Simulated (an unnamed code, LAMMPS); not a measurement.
# Which site? N in place of O in glassy 48CaO-52Al2O3 (mol %) (117 atoms): runs compared

At which site of glassy 48CaO-52Al2O3 (mol %) (117 atoms) does N in place of O cost least, and what about the site decides it?

Computed with the unnamed code: Kohn-Sham DFT, PBE, PAW (set soft_2), plane waves.

## 1. The cell as built

The cell holds 117 atoms: 16 Ca, 34 Al and 67 O. Cell: a = 10.992 Å, b = 10.992 Å, c = 10.992 Å, α = 90.0°, β = 90.0°, γ = 90.0°. 117 atoms (16 Ca, 34 Al, 67 O) placed at random at 3.19 g/cm³, melted at 4000 K for 10 ps at fixed volume with the Morse and Coulomb pair potential with partial charges (Pedone, Malavasi, Menziani, Cormack and Segre, J. Phys. Chem. B 110, 11780 (2006)). Quenched from 4000 K to 300 K at 30 K/ps and fixed volume, held 10 ps at zero pressure.

What the set-up can't give: The quench rate of 30 K/ps far exceeds what a furnace or splat quench reaches, so expect more defects and frozen-in strain than in a real sample. The starting topology of bonds comes from the classical model, and needn't be the one that DFT or experiment would give. Sampling is at Γ alone, for a cell whose shortest periodic width is 11 Å.

## 2. The reference run

The reference is a single point at the end of the relaxation.

Every defect cell starts from the geometry of this run and is relaxed in the fixed cell.

Its input, with most atom lines left out:

```yaml
crystal:
  lattice:
    - [10.99194, 0.0, 0.0]
    - [0.0, 10.99194, 0.0]
    - [0.0, 0.0, 10.99194]
  atoms:
    - { symbol: Ca, position: [0.80501, 0.74206, 0.95743] }
    - { symbol: Ca, position: [0.63242, 0.02243, 0.94074] }
    - { symbol: Ca, position: [0.68122, 0.92959, 0.25107] }
    - { symbol: Ca, position: [0.7305, 0.2219, 0.36027] }
    - { symbol: Ca, position: [0.3248, 0.08789, 0.03764] }
    - { symbol: Ca, position: [0.16861, 0.95599, 0.46317] }
    - { symbol: Ca, position: [0.01981, 0.01476, 0.01454] }
    [... atom lines 8 to 117 left out ...]
kpoints:
  mp_grid: { grid: [1, 1, 1] }
hamiltonian:
  xc: pbe
scf:
  occupations: { method: gaussian, width: 0.025 }
output:
  forces: true
  stress: true
  populations: intrinsic
  dos:
    method: { smearing: { sigma: 0.08 } }
    de: 0.1
    projected: { site_lists: { Al: [Al], Ca: [Ca], O: [O] } }
  eigenvalues: true
  write_density: true
  write_potential: true
  volumetric_format: npy
  elf: true
```

- free energy per atom: -731.0710 eV/atom
- r.m.s. force component: 0.01122 eV/Å
- pressure: 6.821 GPa

Filled and empty levels are parted by 3.86 eV (at Γ alone); a semilocal functional tends to put such gaps too low. In a disordered cell it changes from sample to sample, and tail or defect levels can set it.

## 3. The runs

Each row is one run, on 4 threads of Arm Neoverse V1, shared host. The free energy is the program's total, comparable only between runs with the same functional, potentials and atoms.

| run | atoms | outcome | ionic steps, all passes | free energy (eV) | time | host memory (GiB) |
| --- | --- | --- | --- | --- | --- | --- |
| Single point at the start | 117 | converged | - | -85526.964 | 16 s | 1.8 |
| Relaxation | 117 | converged | 24 | -85535.309 | 5.5 min | 1.8 |
| Single point at the relaxed geometry | 117 | converged | - | -85535.309 | 28 s | 1.9 |
| N on a site of O, site O98 | 117 | converged | 7 | -85349.339 | 4.7 min | 3.2 |
| N on a site of O, site O107 | 117 | converged | 10 | -85348.693 | 8.4 min | 3.2 |
| N on a site of O, site O72 | 117 | converged | 10 | -85348.950 | 7 min | 3.2 |
| N on a site of O, site O99 | 117 | converged | 10 | -85348.935 | 8.3 min | 3.2 |
| N on a site of O, site O75 | 117 | converged | 15 | -85349.079 | 10 min | 3.2 |
| N on a site of O, site O84 | 117 | converged | 10 | -85349.123 | 7.4 min | 3.2 |

A closer look about site O98, the cheapest one, after relaxation: 13 atoms, nearest first, numbered in the order of the input, with positions taken from that point.

```
atom      x      y      z  distance (Å)  bonds  moment (μB)
 N98   0.07  -0.03   0.04          0.08      3         0.51
Al33  -1.46   1.16  -0.09          1.87      5         0.00
Al40  -0.96  -1.60  -0.38          1.90      5         0.00
Al36   1.24   0.01   1.49          1.94      4         0.00
 O72   0.10  -1.33  -1.98          2.39      4         0.14
 O59  -0.30   0.54   2.33          2.41      3         0.07
Al49   0.05   0.36  -2.42          2.44      4         0.00
O103  -2.38  -0.53  -0.81          2.57      4         0.00
 O67  -1.34   1.48  -2.03          2.85      4         0.00
 O71  -0.72   2.76   0.04          2.86      3         0.01
 O81   1.34   1.53  -2.07          2.90      5         0.02
O116  -1.40  -2.00   1.64          2.94      4         0.00
 O62   1.90  -1.56   1.73          3.00      4         0.00
```

The column of bonds counts only the pairs O-Al within 2.38 Å, O-Ca within 3.02 Å, Al-N within 2.25 Å; other neighbours, such as metal atoms beside each other in a compound, aren't counted, and periodic images can show an atom twice.

## 4. The sites compared

All these cells hold the same atoms, so their energies can be compared with no chemical potential.

| site | neighbours | mean distance (Å) | atoms within 6 Å | energy over the best site (eV) | before relaxation (eV) | gain on relaxing (eV) | moment (μB) |
| --- | --- | --- | --- | --- | --- | --- | --- |
| O98 | Al3 | 1.85 | 79 | 0.00 | 0.00 | 0.31 | 1.0 |
| O84 | CaAl2 | 1.98 | 82 | 0.22 | 0.20 | 0.29 | 1.0 |
| O75 | Ca2Al2 | 2.18 | 80 | 0.26 | 0.45 | 0.49 | 1.0 |
| O72 | Ca2Al2 | 2.08 | 78 | 0.39 | 0.31 | 0.23 | 1.0 |
| O99 | CaAl2 | 1.97 | 78 | 0.40 | 0.33 | 0.23 | 1.0 |
| O107 | Ca4Al | 2.34 | 80 | 0.65 | 0.53 | 0.19 | 1.0 |

Neighbours are those of the relaxed host within 2.38 Å (O-Al), 2.98 Å (O-Ca); other pairs aren't counted.

## 5. What came out

The cheapest site is O98 (3 neighbours, Al3); the dearest, O107 (5 neighbours, Ca4Al), costs 0.65 eV more. By coordination the energies over the best site are 0.00 to 0.40 eV with 3 neighbours, 0.26 to 0.39 eV with 4 neighbours and 0.65 eV with 5 neighbours. Relaxation gains 0.19 to 0.49 eV and leaves the best site the same.

Caveats: Defects are neutral and interact with their images. The reference ran with gaussian smearing of 0.025 eV, but 6 of the 6 defect cells with fermi-dirac smearing of 0.025 eV, spin polarised. In a disordered cell the relaxation can also rearrange atoms far from the site. In the spin-polarised runs the search for a state of lower energy was switched off. Only 6 of the 67 O sites were tried; unless symmetry makes the others alike to these, a cheaper one may exist. A local or semilocal functional tends to spread out the unpaired spin of such defects. The stress is far from hydrostatic: its diagonal is 5.2, 8.3, 7.0 GPa, compression counted positive. The pressure of 6.8 GPa means that a free cell would grow at this level.

The DFT runs together took 53 min of wall time.

[Logs are printed without paths, hosts, clocks, repeated set-up lines and the standing remarks that a program may print on its own settings, such as how far it seeks lower states.]

[Hosts, paths, dates, database ids (printed as entryN), source tags and the programs' standing remarks are cut or masked in the printed files.]
